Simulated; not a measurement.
# V_F in InF3 (R-3c), charge 0, part 2 of 2

How does the lattice of InF3 (R-3c) respond to V_F at charge 0, and which states lie at the filling edge? The model is a cell of 64 host atoms with 1 F taken out.

Plane-wave PAW DFT, PBEsol; relaxation and single points of a defect supercell.

So far: The starting structure; Geometry, PBEsol.

### Step 3. Levels and charges at this geometry

Level of this step: plane-wave PAW DFT, PBEsol; single point of a neutral defect supercell on the structure relaxed with PBEsol.

Defect states can disperse in a cell of this size, so the energy is taken again at a 2×2×2 shifted mesh, on the relaxed structure. This run also reports how far each state near the gap is spread, and the spin density at the nuclei.

The sampling is now a 2×2×2 shifted mesh.

q0_M1.point/input.yaml reads:

```yaml
crystal:
  checkpoint: "../q0_M1.relax.run"
  host: checkpoint
basis:
  ecutwfc: 420
  xc_grid: 2
hamiltonian:
  xc: pbesol
kpoints:
  mp_grid: { grid: [2, 2, 2], shift: [0.5, 0.5, 0.5] }
magnetization:
  spin_polarized: true
  initial_magnetization: 1
  spin_locking: { lock_magnetization: hard }
scf:
  occupations: { method: fermi_dirac, width: 0.01 }
  max_iter: 60
output:
  forces: true
  eigenvalues: true
  charged_corrections:
    epsilon: [2.34, 2.34, 2.39]
    static_epsilon: [6.02, 6.02, 6.89]
    defect_position: [0.302145, 0.447855, 0.625]
  eigenstates: { localisation: true }
  populations: true
  efg: {}
checkpoint:
  read: "../q0_M1.relax.run"
  write: "../q0_M1.point.run"
  compress: false
  write_wavefunctions: false
  write_every: 100000
```

The run is started by

```
> dft run input.yaml --threads 4 --pin off --max-ram 6594MiB --backend cpu --events-out ev --progress --plain --runs-dir out
```

Numbers of over 12 decimals in the logs are rounded to 6 here.

The log of the run:

```text
[...]
crystal.checkpoint: the structure is that of <dir>, a `relax` run, at its step 8: its result, under pbesol at a charge of 0 e; 63 atoms read, 0 with a starting moment; crystal.structure_sha256 for this input is
In: output.efg is read without spin–orbit coupling, which moves field gradients at and beside such atoms by some per cent and up to a factor of two; PAW files take it under magnetization.noncollinear and magnetization.spin_orbit
[...]
Crystal: 63 atoms, lattice volume = 974.261 Å³
Basis set: ecut = 420 eV, 19017 PW (Γ), exchange–correlation on 160×160×160 points (8 copies of the dense FFT grid, shifted against one another)
Bands: 332, of which v1, the nominal top of the filled ones, is band 269 counted from 1 (268 counted from 0)
Symmetry: 1 space group operations
[...]
k-points: 4 of 8 (time reversal used)
[...]
Stability of the state it starts from, as read at its close in the collinear treatment: not read negative (Ritz values of 1 − χ₀K, real part plus size of imaginary part, from 1.0 to 1.7, by its mixing steps under no symmetry); [...]
Starting moments: Σ|m| = 1 μB on 63 of 63 sites; this step starts from the density that it was given
[...]
iter 1 solved again at ethr=6.93e-6 eV; its pass at ethr=3.10e-3 eV (dr2=3.72e-2 eV) is discarded
[...]
SCF iter   9: F=-126050.694179 eV  HF=-126050.694179 eV  |F-HF|=2.24e-9  |Δ(HF+E_count)|=   1.32e-7  Δρ=7.47e-7 (↑7.47e-7 ↓7.46e-7)  dr2=1.66e-8  dr2_m=2.76e-11  M=1.000 μB ∫|m|=1.069 μB  ethr=1.14e-11  ⟨swp⟩=4.6  Hψ=7553  notcnv=0
SCF 1 converged in 9 iterations: F = -126050.694179 eV  dr2 = 1.66e-8
[...]
SCF converged after 9 iterations
[...]
Magnetization: 1.0000 μB (269.0000 up, 268.0000 down)
Absolute magnetization: 1.0281 μB (∫|ρ↑−ρ↓|, with the PAW one-centre terms)
[...]
Per-site moments (μB) at R_I (Å): [(0.00390416, 0.852250), (0.00499075, 0.859039), (0.00393389, 0.855977), [... 60 left out ...]
Free energy (F): -126050.694179 eV
[...]
Internal energy: -126050.694179 eV  (E = F + TS)
E sigma→0 (E₀):  -126050.694179 eV
Fermi energy:    5.228759 (↑ 5.655206, ↓ 2.951236) eV
[...]
--- Forces (eV/Å), atoms counted from 1 ---
  atom   1  In     0.01396432     0.05989995     0.02440097
  atom   2  In     0.00317594    -0.00045308     0.01888065
  [... 7 atoms left out ...]
  atom  10  In    -0.03738560     0.17849845     0.10531019
  atom  11  F      0.14255302    -0.08243619     0.10088689
  atom  12  F     -0.10367873    -0.10569175     0.09578903
  [... 1 atom left out ...]
  atom  14  F      0.10151198     0.06376684    -0.10960613
  atom  15  F     -0.12057578     0.02810031    -0.10163031
  [... 2 atoms left out ...]
  atom  18  F     -0.10810298     0.10923948    -0.09963061
  [... 10 atoms left out ...]
  atom  29  F     -0.12210163    -0.02807126     0.10315691
  [... 5 atoms left out ...]
  atom  35  F      0.14293037     0.08189999    -0.10060408
  [... 10 atoms left out ...]
  atom  46  F      0.10448594    -0.06627341     0.11318818
  [... 9 atoms left out ...]
  atom  56  In    -0.03833620    -0.18224343    -0.10880024
  [... 7 atoms left out ...]
  max |Σ_I F_I| component: 2.28e-5 eV/Å
--- PAW observables at the nuclei: V_zz in 10²¹ V/m², potentials from the cell's mean, atoms counted from 1 ---
  [... 18 lines on atoms farther from the defect left out ...]
  atom  10  In V_zz =    +9.456607   η = 0.1211   by run symmetry: allowed
            electrostatic potential = -7933.331537 V   contact ρ = 1131270.383348 e/Å³   contact ρ_s (e/Å³): all electrons +18.211702, valence +17.954362
  atom  11  F  V_zz =   +13.356133   η = 0.2978   by run symmetry: allowed
[...]
atom  12  F  V_zz =   +14.581126   η = 0.1588   by run symmetry: allowed
[...]
atom  14  F  V_zz =   +13.307156   η = 0.3285   by run symmetry: allowed
[...]
atom  15  F  V_zz =   +14.240764   η = 0.1090   by run symmetry: allowed
[...]
atom  18  F  V_zz =   +14.587231   η = 0.1578   by run symmetry: allowed
[...]
atom  29  F  V_zz =   +14.243113   η = 0.1082   by run symmetry: allowed
[...]
atom  35  F  V_zz =   +13.346968   η = 0.2986   by run symmetry: allowed
[...]
atom  46  F  V_zz =   +13.298812   η = 0.3298   by run symmetry: allowed
[...]
atom  56  In V_zz =    +9.453220   η = 0.1221   by run symmetry: allowed
[...]
--- Band table (eV; the first three rows and the last of 8) ---
[...]
[... further k-points left out ...]
--- Löwdin populations: 63 sites ---
  site symbol       q [e]    m [muB]
     0     In     11.5438     0.0271
     1     In     11.5335     0.0257
  [... 7 atoms left out ...]
     9     In     11.5985     0.1575
    10      F      7.4559     0.0115
    11      F      7.4591     0.0113
  [... 1 atom left out ...]
    13      F      7.4561     0.0109
    14      F      7.4588     0.0111
  [... 2 atoms left out ...]
    17      F      7.4591     0.0112
  [... 10 atoms left out ...]
    28      F      7.4588     0.0110
  [... 5 atoms left out ...]
    34      F      7.4560     0.0114
  [... 10 atoms left out ...]
    45      F      7.4561     0.0108
  [... 9 atoms left out ...]
    55     In     11.5975     0.1563
  [... 7 atoms left out ...]
  spilling = 0.002921 (of n_electrons = 537.000000)
```

Run time: 2.9 min. Hardware: 4 threads of Intel Xeon Platinum 8488C (Sapphire Rapids), shared host; peak memory 4.3 GiB.

The column dr2 measures how far the density is from self-consistency, as an energy; F and HF (Harris–Foulkes) agree once it is small.

Under PBEsol at a 2×2×2 shifted mesh the largest force component on this structure is 0.18 eV/Å, so it isn't at rest in these settings.

States next to the filling edge at the first k-point, on the run's own zero (eigenstates.tsv). The participation number counts the atoms that a state is spread over, of 63; bands count from 0.

```tsv
spin	band	energy (eV)	occupation	participation	largest share on	share
down	262	0.775	1.00	24.1	F8	0.09
down	263	0.788	1.00	32.0	F6	0.07
down	264	0.793	1.00	33.8	F63	0.08
down	265	0.839	1.00	41.1	F60	0.04
down	266	0.844	1.00	32.6	F63	0.06
down	267	0.856	1.00	32.0	F4	0.05
down	268	5.042	0.00	48.3	In10	0.06
down	269	6.297	0.00	30.6	In10	0.10
down	270	6.825	0.00	16.5	In10	0.15
down	271	6.989	0.00	36.5	In56	0.07
down	272	7.319	0.00	36.8	In32	0.06
up	263	0.780	1.00	31.7	F6	0.07
up	264	0.786	1.00	33.1	F63	0.08
up	265	0.830	1.00	41.5	F60	0.04
up	266	0.835	1.00	31.2	F63	0.06
up	267	0.848	1.00	31.5	F4	0.05
up	268	4.952	1.00	42.4	In10	0.07
up	269	6.174	0.00	25.9	In10	0.11
up	270	6.676	0.00	15.8	In10	0.15
up	271	6.902	0.00	41.1	In56	0.05
up	272	7.287	0.00	37.2	In32	0.06
up	273	7.351	0.00	39.9	In41	0.07
```

Valence electrons by atom (Löwdin), nearest atoms first, with the excess over far atoms of the same element, which can also hold differences between inequivalent host sites (the log counts sites from 0):

```tsv
atom	distance from the centre (Å)	electrons	excess
In10	2.32	11.598	0.062
In56	2.32	11.598	0.061
F12	2.84	7.459	-0.003
F18	2.84	7.459	-0.003
F15	2.85	7.459	-0.003
F11	2.85	7.456	-0.006
F29	2.85	7.459	-0.003
F35	2.85	7.456	-0.006
```

The atoms' spheres hold 0.35 of the 1 μB, none over 0.03 μB.

Isotropic hyperfine couplings from the contact spin densities (Fermi contact term with core polarisation, no dipolar part), the largest:

```tsv
atom	isotope	distance from the centre (Å)	contact spin density (e/Å³)	A (MHz)
In10	115In	2.32	18.2	2659.1
In56	115In	2.32	18.1	2636.1
In41	115In	4.97	5.16	754.0
In40	115In	4.97	5.16	753.7
In24	115In	4.15	4.96	724.1
In25	115In	4.15	4.96	723.6
In32	115In	4.74	4.81	701.8
In33	115In	4.74	4.79	698.9
In16	115In	3.92	4.49	656.1
In17	115In	3.92	4.49	655.4
```

From the caveats of place-levels on the PBEsol run of this state at a 2×2×2 shifted mesh, each cut to its opening words:

- charge 0 (1 μB): a band-filling correction moves a carrier to the host's band edge, which changes its energy by -0.002 eV
- charge 0 (1 μB): its displacements don't fall off away from the defect: farther atoms stand 0.057 Å off the host's places
- charge 0 (1 μB): its moments are held at its close (magnetization.spin_locking), by a field of 0.187 eV a Bohr magneton, and its energy and levels are of the state that this [...]

### Step 4. What came out

```
charge                                                                 : 0
total moment                                                           : 1.00 μB, locked in the input
energy gained in the first finished relaxation of this state as set up : 0.91 eV, from the randomly displaced start
largest displacement from the ideal sites                              : 0.24 Å
atoms nearest to the centre                                            : In 2.32, In 2.32, F 2.84, F 2.84, F 2.85, F 2.85, F 2.85, F 2.85 Å
states at the filling edge                                             : highest filled above lowest empty
```

**Reading.** At charge 0 the cell relaxes by 0.91 eV from its start (a figure that depends in part on that start) in its first finished relaxation; after the last one (PBEsol) atoms stand up to 0.24 Å from the ideal sites. place-levels (PBEsol) holds charge 0 at 1 μB, and puts (+1/0) at 4.22 eV (with band filling) (no change of the lowest state) and (0/−1) at 3.63 eV (with band filling) (no change of the lowest state) above the valence top, with a gap of 4.17 eV. The energy fell by 0.909 eV from the randomly displaced start; against the sites as typed, In56 ends farthest off, by 0.24 Å, once the mean shift is taken out. Under PBEsol at a 2×2×2 shifted mesh, the highest filled level lies above the lowest empty one, over k-points or spin channels, under a smearing of 0.01 eV. Under PBEsol the spin or a carrier reads as spread out; as far as it is, those hyperfine couplings shrink as the cell grows and aren't those of a centre alone. What this leaves open: PBEsol makes the gap too small and tends to spread out bound carriers; spin–orbit coupling, which can matter with heavy atoms, is left out; force components of up to 0.18 eV/Å remain in a run at the final settings.

[Logs are printed without paths, hosts, clocks, repeated set-up lines and the standing remarks that a program may print on its own settings, such as how far it seeks lower states.]

[Hosts, paths, dates, database ids (printed as entryN), source tags and the programs' standing remarks are cut or masked in the printed files.]

[A defect's name tells the site on which it was built; relaxed atoms can leave that site.]

[For some hosts the program warned that the k-mesh of the response run may be too coarse for force constants and the static dielectric constant; such warnings are not shown here.]
